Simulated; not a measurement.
# Si_Zn in ZnO (P6_3mc), charge +2

One charge state (+2) of a substitutional impurity in ZnO (P6_3mc), run in a cell of 72 host atoms with 1 Zn taken out and 1 Si put in.

Main program and level: unnamed code; plane-wave PAW DFT, r2SCAN; relaxation and single points of a defect supercell at fixed charge in a uniform background.

## Step 1: The structure

The cell holds 72 atoms: 35 Zn, 36 O and 1 Si. Its edges and angles: a = 9.705 Å, b = 9.705 Å, c = 10.424 Å, α = 90.0°, β = 90.0°, γ = 120.0°. It derives from ZnO (space group P6_3mc). Nearest the centre at fractional (0.444, 0.556, 0.500): Si38 at 0.00 Å, O11 at 1.97 Å, O43 at 1.97 Å, O35 at 1.97 Å, O40 at 1.98 Å, Zn41 at 3.21 Å, Zn9 at 3.21 Å, Zn13 at 3.21 Å. The cell carries charge +2.

The host's dielectric constants go in as inputs: (5.30, 5.30, 5.34) for the electrons alone, (10.07, 10.07, 10.93) with the ions, from a response run on this crystal (DFPT, PBEsol) at that run's own cell.

The cell's shortest repeat is 9.7 Å.

## Step 2: Geometry, r2SCAN

Random displacements of about 0.05 Å break the site symmetry at the start, so that the relaxation can reach a distorted minimum if there is one. Forces are taken at one point at (¼, ¼, ¼). The cell holds 2 electrons fewer than the neutral one, with a uniform background that keeps it neutral on the whole.

Input file qp2.relax/input.yaml:

```yaml
crystal:
  lattice:
    - [9.70468648, 0.0, 0.0]
    - [-4.85234324, 8.40450503, 0.0]
    - [0.0, 0.0, 10.424417]
  atoms:
    - { symbol: Zn, position: [0.22222222, 0.11111111, 0.25020876] }
    - { symbol: Zn, position: [0.11111111, 0.22222222, 0.00020876] }
    - { symbol: O, position: [0.22222222, 0.11111111, 0.43994624] }
    - { symbol: O, position: [0.11111111, 0.22222222, 0.18994624] }
    - { symbol: Zn, position: [0.22222222, 0.11111111, 0.75020876] }
    - { symbol: Zn, position: [0.11111111, 0.22222222, 0.50020876] }
    - { symbol: O, position: [0.22222222, 0.11111111, 0.93994624] }
    - { symbol: O, position: [0.11111111, 0.22222222, 0.68994624] }
    - { symbol: Zn, position: [0.22222222, 0.44444444, 0.25020876] }
    - { symbol: Zn, position: [0.11111111, 0.55555556, 0.00020876] }
    - { symbol: O, position: [0.22222222, 0.44444444, 0.43994624] }
    - { symbol: O, position: [0.11111111, 0.55555556, 0.18994624] }
    - { symbol: Zn, position: [0.22222222, 0.44444444, 0.75020876] }
    - { symbol: Zn, position: [0.11111111, 0.55555556, 0.50020876] }
    - { symbol: O, position: [0.22222222, 0.44444444, 0.93994624] }
    - { symbol: O, position: [0.11111111, 0.55555556, 0.68994624] }
    - { symbol: Zn, position: [0.22222222, 0.77777778, 0.25020876] }
    - { symbol: Zn, position: [0.11111111, 0.88888889, 0.00020876] }
    - { symbol: O, position: [0.22222222, 0.77777778, 0.43994624] }
    - { symbol: O, position: [0.11111111, 0.88888889, 0.18994624] }
    - { symbol: Zn, position: [0.22222222, 0.77777778, 0.75020876] }
    - { symbol: Zn, position: [0.11111111, 0.88888889, 0.50020876] }
    - { symbol: O, position: [0.22222222, 0.77777778, 0.93994624] }
    - { symbol: O, position: [0.11111111, 0.88888889, 0.68994624] }
    - { symbol: Zn, position: [0.55555556, 0.11111111, 0.25020876] }
    - { symbol: Zn, position: [0.44444444, 0.22222222, 0.00020876] }
    - { symbol: O, position: [0.55555556, 0.11111111, 0.43994624] }
    - { symbol: O, position: [0.44444444, 0.22222222, 0.18994624] }
    - { symbol: Zn, position: [0.55555556, 0.11111111, 0.75020876] }
    - { symbol: Zn, position: [0.44444444, 0.22222222, 0.50020876] }
    - { symbol: O, position: [0.55555556, 0.11111111, 0.93994624] }
    - { symbol: O, position: [0.44444444, 0.22222222, 0.68994624] }
    - { symbol: Zn, position: [0.55555556, 0.44444444, 0.25020876] }
    - { symbol: Zn, position: [0.44444444, 0.55555556, 0.00020876] }
    - { symbol: O, position: [0.55555556, 0.44444444, 0.43994624] }
    - { symbol: O, position: [0.44444444, 0.55555556, 0.18994624] }
    - { symbol: Zn, position: [0.55555556, 0.44444444, 0.75020876] }
    - { symbol: Si, position: [0.44444444, 0.55555556, 0.50020876] }
    - { symbol: O, position: [0.55555556, 0.44444444, 0.93994624] }
    - { symbol: O, position: [0.44444444, 0.55555556, 0.68994624] }
    - { symbol: Zn, position: [0.55555556, 0.77777778, 0.25020876] }
    - { symbol: Zn, position: [0.44444444, 0.88888889, 0.00020876] }
    - { symbol: O, position: [0.55555556, 0.77777778, 0.43994624] }
    - { symbol: O, position: [0.44444444, 0.88888889, 0.18994624] }
    - { symbol: Zn, position: [0.55555556, 0.77777778, 0.75020876] }
    - { symbol: Zn, position: [0.44444444, 0.88888889, 0.50020876] }
    - { symbol: O, position: [0.55555556, 0.77777778, 0.93994624] }
    - { symbol: O, position: [0.44444444, 0.88888889, 0.68994624] }
    - { symbol: Zn, position: [0.88888889, 0.11111111, 0.25020876] }
    - { symbol: Zn, position: [0.77777778, 0.22222222, 0.00020876] }
    - { symbol: O, position: [0.88888889, 0.11111111, 0.43994624] }
    - { symbol: O, position: [0.77777778, 0.22222222, 0.18994624] }
    - { symbol: Zn, position: [0.88888889, 0.11111111, 0.75020876] }
    - { symbol: Zn, position: [0.77777778, 0.22222222, 0.50020876] }
    - { symbol: O, position: [0.88888889, 0.11111111, 0.93994624] }
    - { symbol: O, position: [0.77777778, 0.22222222, 0.68994624] }
    - { symbol: Zn, position: [0.88888889, 0.44444444, 0.25020876] }
    - { symbol: Zn, position: [0.77777778, 0.55555556, 0.00020876] }
    - { symbol: O, position: [0.88888889, 0.44444444, 0.43994624] }
    - { symbol: O, position: [0.77777778, 0.55555556, 0.18994624] }
    - { symbol: Zn, position: [0.88888889, 0.44444444, 0.75020876] }
    - { symbol: Zn, position: [0.77777778, 0.55555556, 0.50020876] }
    - { symbol: O, position: [0.88888889, 0.44444444, 0.93994624] }
    - { symbol: O, position: [0.77777778, 0.55555556, 0.68994624] }
    - { symbol: Zn, position: [0.88888889, 0.77777778, 0.25020876] }
    - { symbol: Zn, position: [0.77777778, 0.88888889, 0.00020876] }
    - { symbol: O, position: [0.88888889, 0.77777778, 0.43994624] }
    - { symbol: O, position: [0.77777778, 0.88888889, 0.18994624] }
    - { symbol: Zn, position: [0.88888889, 0.77777778, 0.75020876] }
    - { symbol: Zn, position: [0.77777778, 0.88888889, 0.50020876] }
    - { symbol: O, position: [0.88888889, 0.77777778, 0.93994624] }
    - { symbol: O, position: [0.77777778, 0.88888889, 0.68994624] }
  host:
    repeats: [3, 3, 2]
    atoms:
      - { symbol: Zn, position: [0.66666667, 0.33333333, 0.50041752] }
      - { symbol: Zn, position: [0.33333333, 0.66666667, 0.00041752] }
      - { symbol: O, position: [0.66666667, 0.33333333, 0.87989248] }
      - { symbol: O, position: [0.33333333, 0.66666667, 0.37989248] }
total_charge: 2
basis:
  ecutwfc: 500
  xc_grid: 2
hamiltonian:
  xc: r2scan
  pseudopotentials: { kind: paw, paw: { folder: soft_1 } }
kpoints:
  mp_grid: { grid: [1, 1, 1], shift: [0.25, 0.25, 0.25] }
scf:
  occupations: { method: fixed }
  max_iter: 100
output:
  forces: true
  charged_corrections:
    epsilon: [5.3, 5.3, 5.34]
    static_epsilon: [10.07, 10.07, 10.93]
    defect_position: [0.444444, 0.555556, 0.500209]
relax:
  f_tol: 0.02
  max_steps: 80
  random_displacement: { amplitude: 0.05, seed: 1217 }
checkpoint:
  write: "../qp2.relax.run"
  compress: false
  write_wavefunctions: true
  write_every: 100000
```

On the command line:

```console
$ dft run input.yaml --threads 4 --pin off --max-ram 15073MiB --backend cpu --events-out ev --progress --plain --runs-dir out
```

Numbers of over 12 decimals in the logs are rounded to 6 here.

What it wrote:

```text
[... repeated set-up lines and file paths are left out, and long positions are rounded to six places ...]
Engine: dft, aarch64-unknown-linux-gnu
Pseudopotentials: kind: paw
Pseudopotential: Zn, paw, valence charge 12, recommended cutoff 500 eV (meta_gga), soft_1/Zn.paw
Pseudopotential: O, paw, valence charge 6, recommended cutoff 500 eV (meta_gga), soft_1/O.paw
Pseudopotential: Si, paw, valence charge 4, recommended cutoff 500 eV (meta_gga), soft_1/Si.paw
Functional definition: r2SCAN
  parameter k0 = 0.174
  parameter k1 = 0.065
  parameter a1 = 4.9479
  exchange = r2scan_x(k0 = k0, k1 = k1, a1 = a1)
  correlation = r2scan_c
Crystal: 72 atoms, lattice volume = 850.248 Å³
Basis set: ecut = 500 eV, 21561 PW (Γ), exchange–correlation on 144×144×160 points (8 copies of the dense FFT grid, shifted against one another)
Bands: 391, of which v1, the nominal top of the filled ones, is band 319 counted from 1 (318 counted from 0)
Symmetry: 1 space group operations
k-points: 1
Non-local potential: Zn, projectors of the file, l = 0: 2, l = 1: 2, l = 2: 3, l = 3: 1
Non-local potential: O, projectors of the file, l = 0: 2, l = 1: 2, l = 2: 1
Non-local potential: Si, projectors of the file, l = 0: 2, l = 1: 2, l = 2: 1
PAW form: soft (Blöchl's): semilocal exchange-correlation on the pseudo side does not see the compensation charge
PAW frozen core: Zn, regenerated for the run's functional (the file was generated under x = pbe(κ = 0.804, μ = 0.219515), c = pbe(β = 0.066725))
PAW frozen core: O, regenerated for the run's functional (the file was generated under x = pbe(κ = 0.804, μ = 0.219515), c = pbe(β = 0.066725))
PAW frozen core: Si, regenerated for the run's functional (the file was generated under x = pbe(κ = 0.804, μ = 0.219515), c = pbe(β = 0.066725))
PAW one-centre angular grid: Zn, 590 points (default); XC on 160 Gauss nodes
PAW one-centre angular grid: O, 302 points (default); XC on 160 Gauss nodes
PAW one-centre angular grid: Si, 302 points (default); XC on 160 Gauss nodes
Initial density: superposition of atomic densities (chi_scale 0.1, normalization cell, long waves kept (reshape's long-wave potential 0.26 eV rms))
Initial wavefunctions: pseudopotential atomic-orbital guess
Functional: x = r2scan, c = r2scan; τ floored in thin density (d = 2e-4 eV/Å³)
SCF iter   1: F=—  HF=-137574.707202 eV  |F-HF|=—  |Δ(HF+E_count)|=         —  Δρ=1.39e-1  dr2=9.89e1  dr2_τ=1.69e0  ethr=3.10e-3  ⟨swp⟩=4.0  Hψ=1426  notcnv=0  defer=69
preconditioner: auto → Resta (q_TF=auto, 2.601 Å⁻¹)  ε∞=5.6  [insulator: Δε(μ)=3.303 eV  Ē_g=15.059 eV  n_scr=242 (ndim 8)  ℏωp=32.2 eV  f_vac=0.000  ε∞_Penn≈5.6]
SCF iter   2: F=—  HF=-137547.900809 eV  |F-HF|=—  |Δ(HF+E_count)|=    2.68e1  Δρ=3.36e-2  dr2=1.20e1  dr2_τ=3.74e-1  ethr=3.10e-3  ⟨swp⟩=3.0  Hψ=718  notcnv=0  defer=70
SCF iter   3: F=—  HF=-137545.555488 eV  |F-HF|=—  |Δ(HF+E_count)|=    2.35e0  Δρ=2.26e-2  dr2=4.71e0  dr2_τ=7.95e-2  ethr=1.88e-3  ⟨swp⟩=2.0  Hψ=707  notcnv=0  defer=70
SCF iter   4: F=—  HF=-137545.262237 eV  |F-HF|=—  |Δ(HF+E_count)|=   2.93e-1  Δρ=1.04e-2  dr2=4.97e-1  dr2_τ=1.22e-2  ethr=7.38e-4  ⟨swp⟩=3.0  Hψ=714  notcnv=0  defer=70
SCF iter   5: F=—  HF=-137545.546534 eV  |F-HF|=—  |Δ(HF+E_count)|=   2.84e-1  Δρ=4.76e-3  dr2=1.49e-1  dr2_τ=6.93e-3  ethr=7.80e-5  ⟨swp⟩=3.0  Hψ=712  notcnv=0  defer=70
SCF iter   6: F=—  HF=-137545.508382 eV  |F-HF|=—  |Δ(HF+E_count)|=   3.82e-2  Δρ=2.14e-3  dr2=2.31e-2  dr2_τ=2.59e-4  ethr=2.34e-5  ⟨swp⟩=3.0  Hψ=645  notcnv=0  defer=70
SCF iter   7: F=—  HF=-137545.510899 eV  |F-HF|=—  |Δ(HF+E_count)|=   2.52e-3  Δρ=6.48e-4  dr2=2.50e-3  dr2_τ=5.39e-5  ethr=3.63e-6  ⟨swp⟩=3.0  Hψ=609  notcnv=0  defer=70
SCF iter   8: F=—  HF=-137545.511377 eV  |F-HF|=—  |Δ(HF+E_count)|=   4.77e-4  Δρ=4.19e-4  dr2=8.15e-4  dr2_τ=5.81e-5  ethr=3.92e-7  ⟨swp⟩=2.0  Hψ=712  notcnv=0  defer=70
SCF iter   9: F=—  HF=-137545.511023 eV  |F-HF|=—  |Δ(HF+E_count)|=   3.54e-4  Δρ=8.03e-5  dr2=4.90e-5  dr2_τ=2.58e-6  ethr=1.28e-7  ⟨swp⟩=2.0  Hψ=642  notcnv=0  defer=70
SCF iter  10: F=—  HF=-137545.511030 eV  |F-HF|=—  |Δ(HF+E_count)|=   7.14e-6  Δρ=4.60e-5  dr2=1.51e-5  dr2_τ=1.26e-6  ethr=1.57e-9  ⟨swp⟩=4.0  Hψ=1316  notcnv=0
SCF iter  11: F=-137545.511026 eV  HF=-137545.511028 eV  |F-HF|=2.37e-6  |Δ(HF+E_count)|=   1.71e-6  Δρ=2.70e-5  dr2=3.53e-6  dr2_τ=2.43e-7  ethr=1.57e-9  ⟨swp⟩=4.0  Hψ=1105  notcnv=0
SCF 1 converged in 11 iterations: F = -137545.511026 eV  dr2 = 3.53e-6
  greatest PAW one-centre occupation: 0.987 electrons in one spin orbital (limit 2), on the Zn atom at site 61 (counted from 0), in its partial waves of l = 2
relax step   1: F+E_penalty+E_count = -137545.51102608 eV  Δ(F+E_penalty+E_count) = +0.000e0 eV  max|allowed force component| = 4.872e0 eV/Å  Δτ_max = 0.0000 Å  (11 SCF iters, dr2 threshold 1.00e-5 eV, accepted)
[... the SCF cycles and remarks between the steps are left out from here to the last step ...]
relax step   2: F+E_penalty+E_count = -137548.81220276 eV  Δ(F+E_penalty+E_count) = -3.301e0 eV  max|allowed force component| = 4.083e0 eV/Å  Δτ_max = 0.1496 Å  (6 SCF iters, dr2 threshold 1.00e-4 eV, accepted)
relax step   3: F+E_penalty+E_count = -137550.91263230 eV  Δ(F+E_penalty+E_count) = -2.100e0 eV  max|allowed force component| = 7.309e-1 eV/Å  Δτ_max = 0.1652 Å  (7 SCF iters, dr2 threshold 1.00e-4 eV, accepted)
relax step   4: F+E_penalty+E_count = -137551.01038540 eV  Δ(F+E_penalty+E_count) = -9.775e-2 eV  max|allowed force component| = 1.181e0 eV/Å  Δτ_max = 0.0823 Å  (7 SCF iters, dr2 threshold 3.34e-5 eV, accepted)
relax step   5: F+E_penalty+E_count = -137551.08757898 eV  Δ(F+E_penalty+E_count) = -7.719e-2 eV  max|allowed force component| = 1.156e-1 eV/Å  Δτ_max = 0.0373 Å  (5 SCF iters, dr2 threshold 8.72e-5 eV, accepted)
relax step   6: F+E_penalty+E_count = -137551.09001179 eV  Δ(F+E_penalty+E_count) = -2.433e-3 eV  max|allowed force component| = 3.853e-2 eV/Å  Δτ_max = 0.0088 Å  (6 SCF iters, dr2 threshold 8.35e-7 eV, accepted)
relax step   7: F+E_penalty+E_count = -137551.09059239 eV  Δ(F+E_penalty+E_count) = -5.806e-4 eV  max|allowed force component| = 2.165e-2 eV/Å  Δτ_max = 0.0060 Å  (6 SCF iters, accepted)
SCF iter   1: F=—  HF=-137551.089604 eV  |F-HF|=—  |Δ(HF+E_count)|=         —  Δρ=3.97e-4  dr2=6.75e-4  dr2_τ=1.56e-3  ethr=9.97e-7  ⟨swp⟩=5.0  Hψ=882  notcnv=0  defer=70
SCF iter   2: F=—  HF=-137551.090121 eV  |F-HF|=—  |Δ(HF+E_count)|=   5.16e-4  Δρ=2.06e-4  dr2=1.50e-4  dr2_τ=2.98e-6  ethr=1.06e-7  ⟨swp⟩=2.0  Hψ=711  notcnv=0  defer=70
SCF iter   3: F=—  HF=-137551.090106 eV  |F-HF|=—  |Δ(HF+E_count)|=   1.47e-5  Δρ=3.79e-5  dr2=7.34e-6  dr2_τ=8.16e-7  ethr=2.36e-8  ⟨swp⟩=2.0  Hψ=594  notcnv=0  defer=66
SCF iter   4: F=—  HF=-137551.090784 eV  |F-HF|=—  |Δ(HF+E_count)|=   6.78e-4  Δρ=1.24e-5  dr2=8.31e-7  dr2_τ=1.24e-7  ethr=1.15e-9  ⟨swp⟩=2.0  Hψ=644  notcnv=0  defer=66
SCF iter   5: F=—  HF=-137551.090784 eV  |F-HF|=—  |Δ(HF+E_count)|=   7.86e-8  Δρ=3.50e-6  dr2=1.08e-7  dr2_τ=3.41e-9  ethr=1.57e-11  ⟨swp⟩=5.0  Hψ=1352  notcnv=0
SCF iter   6: F=-137551.090784 eV  HF=-137551.090784 eV  |F-HF|=4.06e-8  |Δ(HF+E_count)|=   3.15e-8  Δρ=2.62e-6  dr2=4.05e-8  dr2_τ=1.46e-9  ethr=1.57e-11  ⟨swp⟩=4.0  Hψ=1239  notcnv=0
SCF 8 converged in 6 iterations: F = -137551.090784 eV  dr2 = 4.05e-8
relax step   8: F+E_penalty+E_count = -137551.09078434 eV  Δ(F+E_penalty+E_count) = -1.919e-4 eV  max|allowed force component| = 4.911e-3 eV/Å  Δτ_max = 0.0053 Å  (6 SCF iters, accepted)
NSCF: frozen V_eff on 1 k-points
the band table was solved once a step of the walk had ended and its energy, with any forces and stress, was formed, with the checks that follow a solve (1541 applications of the Hamiltonian). They found nothing against the state; [...]
iter 1 solved again at ethr=6.35e-12 eV; its pass at ethr=3.10e-3 eV (dr2=4.05e-8 eV) is discarded
SCF iter   1: F=—  HF=-137551.090784 eV  |F-HF|=—  |Δ(HF+E_count)|=         —  Δρ=2.62e-6  dr2=4.05e-8  dr2_τ=1.46e-9  ethr=6.35e-12  ⟨swp⟩=3.0  Hψ=1386  notcnv=0
SCF iter   2: F=-137551.090784 eV  HF=-137551.090784 eV  |F-HF|=4.19e-9  |Δ(HF+E_count)|=   1.09e-8  Δρ=8.26e-7  dr2=1.02e-8  dr2_τ=3.95e-10  ethr=6.35e-12  ⟨swp⟩=3.0  Hψ=1032  notcnv=0
SCF 9 converged in 2 iterations: F = -137551.090784 eV  dr2 = 1.02e-8
NSCF: frozen V_eff on 1 k-points
the band table was solved once a step of the walk had ended and its energy, with any forces and stress, was formed, with the checks that follow a solve (1115 applications of the Hamiltonian). They found nothing against the state; [...]
SCF converged after 2 iterations
Free energy (F): -137551.090784 eV
Harris-Foulkes:  -137551.090784 eV  (|F-HF|=4.19e-9)
Internal energy: -137551.090784 eV  (E = F + TS)
E sigma→0 (E₀):  -137551.090784 eV
Fermi energy:    6.730528 eV
--- Per-component energies (eV) ---
  E_band       = 797.588082
  E_kinetic    = 11211.222837
  E_local      = -78646.676577  (includes V_loc(G=0)·N_el)
  E_nonlocal   = 30985.989727
  E_hartree    = 29699.529076
  E_xc         = -5010.269914
  E_vxc        = -5461.129873  (∫ρ·V_xc dr)
  E_paw        = -73596.500185  (= ΣΔE_a)
  E_vpaw       = -17012.476583  (= ΣTr[D̂ρ^β])
  E_aug_tail   = 0.011741  (compensation charges beyond the density's cutoff)
  E_vtau       = 321.589748  (kinetic-family band-sum trace: ∫τ·v_τ [+ j·A + Jᵃ·Aᵃ] dr)
  E_ewald      = -52186.779585
  E_core_change = -7.617904  (= ΣΔE_core)
  E_smearing   = -0.000000  (= −TS)
  E_closure    = 0.000000  (closes the sum)
  E_deformation_potential = 28.296257  (in the stress; not in F)
  Σ components = -137551.090784   (vs F -137551.090784, Δ=0.00e0)
--- Forces (eV/Å), atoms counted from 1 ---
  atom   1  Zn     0.00010541     0.00041976     0.00076019
  atom   2  Zn    -0.00071926     0.00040208    -0.00061778
  [... 6 atoms left out ...]
  atom   9  Zn    -0.00137873     0.00017595     0.00182202
  [... 1 atom left out ...]
  atom  11  O     -0.00015688    -0.00105166    -0.00090022
  [... 1 atom left out ...]
  atom  13  Zn    -0.00033419    -0.00003995    -0.00214200
  [... 19 atoms left out ...]
  atom  33  Zn     0.00149516    -0.00051080    -0.00103423
  [... 1 atom left out ...]
  atom  35  O      0.00143833    -0.00161357     0.00005301
  [... 2 atoms left out ...]
  atom  38  Si    -0.00052420     0.00156646    -0.00141862
  [... 1 atom left out ...]
  atom  40  O     -0.00110805    -0.00084051     0.00495722
  atom  41  Zn     0.00060599     0.00071466     0.00131260
  [... 1 atom left out ...]
  atom  43  O      0.00108042     0.00227423    -0.00118321
  [... 1 atom left out ...]
  atom  45  Zn     0.00049887     0.00112042    -0.00213580
  [... 27 atoms left out ...]
  max |Σ_I F_I| component: 6.83e-3 eV/Å
--- Charged-cell corrections in eV (Makov–Payne, q = +2.000 e, ε = [10.070, 10.070, 10.930]) ---
  F (periodic)     = -137551.090784  (uncorrected; the corrections below are reported, never added to it)
  E_corr1          = +0.837245  (monopole, q²α_M/2ε̄L, of the cell on which ε is isotropic)
  F Makov-Payne    = -137550.253539  (F + E_corr1; no measured alignment; for a localised charge, not one spread in a band: unchecked)
  no potential alignment in this run, which stands beside a crystal: run the host's input off dft write-host-input, and read the two finished runs by dft place-levels (neither reads a slab, a wire or a sheet, whose cell leaves a vacuum)
--- Band table (eV) ---
  k-point 0: bands = ["-13.9328", "-12.7862", "-12.7785", "-12.7584", [... 383 left out ...] "17.4625", "17.5574", "17.6636", "17.8124"]
--- Relaxed structure (8 steps of the walk, 8 accepted, 0 SCFs on fresh bases) ---
  F+E_penalty+E_count = -137551.09078434 eV   max|allowed force component| = 4.911e-3 eV/Å
  atoms:
    - { symbol: Zn, position: [0.221710, 0.109616, 0.247907] }
    - { symbol: Zn, position: [0.110848, 0.222490, 0.000874] }
    [... 6 atoms left out ...]
    - { symbol: Zn, position: [0.223843, 0.444860, 0.246044] }
    [... 1 atom left out ...]
    - { symbol: O, position: [0.256901, 0.461991, 0.449889] }
    [... 1 atom left out ...]
    - { symbol: Zn, position: [0.216350, 0.441102, 0.750484] }
    [... 19 atoms left out ...]
    - { symbol: Zn, position: [0.554879, 0.444915, 0.246172] }
    [... 1 atom left out ...]
    - { symbol: O, position: [0.538118, 0.461731, 0.449917] }
    [... 2 atoms left out ...]
    - { symbol: Si, position: [0.444356, 0.555505, 0.501909] }
    [... 1 atom left out ...]
    - { symbol: O, position: [0.444477, 0.555433, 0.661653] }
    - { symbol: Zn, position: [0.554898, 0.775957, 0.246077] }
    [... 1 atom left out ...]
    - { symbol: O, position: [0.537854, 0.742957, 0.449908] }
    [... 1 atom left out ...]
    - { symbol: Zn, position: [0.558772, 0.783468, 0.750517] }
    [... 27 atoms left out ...]
```

It took 5.1 min on 4 threads of Arm Neoverse V1, shared host; peak memory 2.8 GiB.

Step by step:

```
step  energy less that of the first step (eV)  largest force component (eV/Å)
   1                                   0.0000                          4.8719
   2                                  -3.3012                          4.0829
   3                                  -5.4016                          0.7309
   4                                  -5.4994                          1.1813
   5                                  -5.5766                          0.1156
   6                                  -5.5790                          0.0385
   7                                  -5.5796                          0.0216
   8                                  -5.5798                          0.0049
```

The atoms that moved most (Å, from the sites as typed, ahead of the random displacement):

| atom | dx | dy | dz | length |
| --- | --- | --- | --- | --- |
| O11 | 0.252 | 0.148 | 0.103 | 0.310 |
| O35 | -0.253 | 0.146 | 0.103 | 0.310 |
| O43 | -0.003 | -0.292 | 0.103 | 0.310 |
| O40 | 0.001 | 0.000 | -0.296 | 0.296 |
| Zn37 | 0.048 | -0.028 | 0.004 | 0.056 |
| Zn46 | -0.050 | 0.014 | 0.014 | 0.054 |
| Zn14 | -0.037 | 0.037 | 0.014 | 0.054 |
| Zn62 | 0.032 | 0.037 | 0.013 | 0.050 |

The largest force component ends at 0.0049 eV/Å, within the tolerance of 0.02 eV/Å. The energy fell by 5.58 eV, counted from the randomly displaced start.

Neighbours of Si38 at the end:

| atom | distance (Å) |
| --- | --- |
| O40 | 1.665 |
| O43 | 1.666 |
| O11 | 1.666 |
| O35 | 1.667 |
| Zn13 | 3.223 |
| Zn45 | 3.223 |
| Zn37 | 3.229 |
| Zn41 | 3.247 |
| Zn9 | 3.248 |
| Zn33 | 3.250 |
| O36 | 3.253 |
| Zn62 | 3.267 |
| Zn30 | 3.267 |
| Zn6 | 3.269 |
| Zn70 | 3.269 |
| Zn14 | 3.272 |

(Part 1 of 2 ends here.)

[Logs are printed without paths, hosts, clocks, repeated set-up lines and the standing remarks that a program may print on its own settings, such as how far it seeks lower states.]

[Hosts, paths, dates, database ids (printed as entryN), source tags and the programs' standing remarks are cut or masked in the printed files.]

[A defect's name tells the site on which it was built; relaxed atoms can leave that site.]

[For some hosts the program warned that the k-mesh of the response run may be too coarse for force constants and the static dielectric constant; such warnings are not shown here.]
